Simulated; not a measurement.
# K7RbCl8 (K on 88 % of the Rb sites, one arrangement): spectral function in the small cell's zone, part 3 of 3

Wanted: the spectral function A(k,E) of K7RbCl8 (K on 88 % of the Rb sites, one arrangement) along the parent's path.

DFT, LDA, plane-wave PAW, default files, scalar-relativistic.

So far. Step 3 (Unfolding onto the small cell): The largest force component on a free atom is 0.021 eV/Å, so the atoms are at rest for these settings too. Step 4 (An end member: RbCl): At this level the gap is 5.30 eV on the path.

The structure was built from a prototype and need not be the compound's stable phase.

### Step 6. Other settings

This step: DFT, LDA, plane-wave PAW, default files, scalar-relativistic; changed: kpoints.mp_grid.grid = [6, 6, 6], scf.algorithm = "density_mixing".

Some settings are changed to see whether the read-outs move.

Contents of input.yaml:

```yaml
crystal:
  lattice:
    - [7.2945, 0.0, 0.0]
    - [0.0, 7.2945, 0.0]
    - [0.0, 0.0, 7.2945]
  atoms:
    - { symbol: K, position: [0.0, 0.0, 0.0] }
    - { symbol: K, position: [0.0, 0.0, 0.5] }
    - { symbol: K, position: [0.0, 0.5, 0.0] }
    - { symbol: K, position: [0.0, 0.5, 0.5] }
    - { symbol: Rb, position: [0.5, 0.0, 0.0] }
    - { symbol: K, position: [0.5, 0.0, 0.5] }
    - { symbol: K, position: [0.5, 0.5, 0.0] }
    - { symbol: K, position: [0.5, 0.5, 0.5] }
    - { symbol: Cl, position: [0.2468637183, 0.2531362817, 0.2531362817] }
    - { symbol: Cl, position: [0.2468637183, 0.2531362817, 0.7468637183] }
    - { symbol: Cl, position: [0.2468637183, 0.7468637183, 0.2531362817] }
    - { symbol: Cl, position: [0.2468637183, 0.7468637183, 0.7468637183] }
    - { symbol: Cl, position: [0.7531362817, 0.2531362817, 0.2531362817] }
    - { symbol: Cl, position: [0.7531362817, 0.2531362817, 0.7468637183] }
    - { symbol: Cl, position: [0.7531362817, 0.7468637183, 0.2531362817] }
    - { symbol: Cl, position: [0.7531362817, 0.7468637183, 0.7468637183] }
kpoints:
  mp_grid: { grid: [6, 6, 6] }
scf:
  occupations: { method: fermi_dirac, width: 0.02 }
  n_extra_bands: 20
  algorithm: density_mixing
hamiltonian:
  xc: lda
  pseudopotentials: { kind: paw }
output:
  forces: true
  stress: true
  eigenstates:
    kpoints:
      - [0.0, 0.0, 0.0]
      - [0.0, 0.5, 0.0]
      - [0.5, 0.0, 0.0]
      - [-0.25, -0.25, 0.0]
      - [0.5, 0.5, 0.0]
      - [0.25, 0.25, 0.0]
      - [0.25, 0.25, 0.25]
      - [0.5, 0.5, 0.5]
      - [-0.25, -0.25, -0.25]
      - [-0.25, 0.0, -0.25]
      - [0.5, 0.0, 0.5]
      - [0.25, 0.0, 0.25]
      - [0.0, 0.0, 0.5]
    e_range: [-12.0, 8.0]
    unfold: { supercell_matrix: [[2, 0, 0], [0, 2, 0], [0, 0, 2]] }
```

Launch:

```sh
$ dft run input.yaml --threads 8 --pin off --max-ram 12288MiB --backend cpu --events-out ev --progress --plain --runs-dir out
```

Wall time 8.4 s (8 threads of AMD EPYC 7B13 (Zen 3), shared host); peak memory 1.8 GiB.

This step gave:

| Item | Value |
| --- | --- |
| free energy | -22028.3183 eV |
| Fermi energy | 5.959 eV |
| pressure | 0.2315 GPa |
| gap on the k-mesh | 5.128 eV |

A(k,E), total over k along the path and E. Zero: valence-band maximum.

Ten even steps from '0' (0.0 eV⁻¹) to '9' (5.1 eV⁻¹), each cell a mean:
```
03222130000000202012
03010114040000000000
50002001500000000002
30000000300000000000
00000000000000000000
00000000000000000000
00000000000000000000
00000000000000000000
00000000000000000000
00000000000000000000
94321136940000063001
01013441017203300023
00021100000395210941
00100000000000001000
00000000000000000000
00000000000000000000
00000000000000000000
00000000000000000000
00000000000000000000
00000000000000000000
00000000000000000000
00000000000000000000
```
Columns: k along the path (Å⁻¹) from 0 to 6.51 (not evenly spaced); rows upwards: E (eV) from -9.12 to 7.61.

Peaks of A(k,E) at the labelled points: for each region the eleven nearest the zero at most, each over 6 % of that point's highest, and the highest may be left out; weight and spread sum the levels within three half widths or 0.3 eV, so near peaks share levels. Peaks of the spectral function:

```csv
point,weight on,E (eV),A (1/eV),weight near the peak,rms spread of levels (eV)
Γ,total,-8.38,2.526,0.4,0
Γ,total,-0.22,18.78,2.973,0.006
Γ,total,5.12,6.222,0.978,0
Γ,total,5.98,11.6,1.998,0.054
X,total,-8.38,2.626,0.416,0
X,total,-2.32,5.215,0.993,0.024
X,total,-0.32,12.28,1.995,0.015
X,total,7.6,5.594,0.992,0.019
M,total,-8.38,2.175,0.344,0
M,total,-1.48,7.239,1.976,0.061
M,total,-1.36,7.025,1.976,0.061
M,total,0,6.004,0.994,0.013
M,total,5.8,3.866,0.991,0.112
M,total,6.02,2.488,0.991,0.112
M,total,7.1,6.333,0.993,0
R,total,-8.38,2.029,0.321,0
R,total,-1.8,18.3,2.979,0
```

Edge weights, by row:

```csv
state (among the solved points),E (eV),k1,k2,k3,weight
valence top,0,0,0.5,0.5,0.332
valence top,0,0.5,0.5,0,0.332
valence top,0,0.5,0,0.5,0.332
conduction bottom,5.128,0,0,0,0.978
```

Levels are drawn here with a half width of 0.05 eV, so heights of A(k,E) don't compare between steps with other widths.

The two runs compared:

```csv
quantity,this run,base run,difference
gap on the k-mesh (eV),5.1279,5.1279,5.3e-6
```

The gap on the k-mesh moves by 0.00 eV at most against the base run, so this change doesn't matter for them.

### Step 7. Summary of results

| Quantity | Value |
| --- | --- |
| least gap of the main run, on its meshes and path | 5.13 eV |
| valence top among the solved points | 0.00 eV, weight 0.33 at (0.00, 0.50, 0.50) of the small cell's zone |
| conduction bottom among the solved points | 5.13 eV, weight 0.98 at (0.00, 0.00, 0.00) of the small cell's zone |
| weight of the stored levels near the edges (6 eV each way at most) held by levels of under half a state | 24 %, in 5.1 levels a point |
| strongest listed peak within 13 eV of the zero, at 1486.7 eV | 11.1 eV binding, mostly K 3p |
| strongest listed peak within 13 eV of the zero, at 21.2 eV | 0.4 eV binding, mostly Cl 3p |

In K7RbCl8 (K on 88 % of the Rb sites, one arrangement), 68 % of the unfolded weight of the stored levels near the edges (6 eV each way at most) lies in levels of weight 0.8 or more, which follow one band of the small cell, and 24 % in levels under 0.5; close or degenerate levels can share a band's weight without a visible splitting, and the cell has a gap of 5.13 eV. At 1486.7 eV the valence spectrum has its highest listed peaks within 13 eV at 8.4 eV (Rb 4p), 11.1 eV (K 3p) and 12.8 eV (Cl 3s). The shell named is the one with most of the intensity, cross sections included, not always the one with most states there. The Cl 3p share drops to 14 % at 40.8 eV: its radial node makes the dipole matrix element pass through a Cooper minimum near there. In the main run, from 1486.7 eV towards hard X-rays the Cl 3s share grows by 16 points, as its cross section falls more slowly with photon energy than those of the shells it gains on. With atoms on the ideal sites, the gap stays within 0.02 eV. The window's lower edge cuts through the K 3s line, so its counts, centres and shares of the area are artefacts of the cut. The spectra rest on a 4×4×4 mesh, so closely spaced maxima can be ripples of the mesh. Semilocal Kohn–Sham gaps are too small. Point labels of the unfolded spectra are those of the small cell's ideal zone; band tables of other cells use their own zones, and a strained cell shifts the points a little. One cell of 16 atoms and one direction of each star were sampled; over many such cells the split levels would merge into broadened bands.

[Logs are printed without paths, hosts, clocks, repeated set-up lines and the standing remarks that a program may print on its own settings, such as how far it seeks lower states.]

[Hosts, paths, dates, database ids (printed as entryN), source tags and the programs' standing remarks are cut or masked in the printed files.]

[Maps of the electrostatic potential energy from the program leave out the sawtooth potential of an applied field or a dipole correction, so their vacuum need not be flat; work functions include it.]
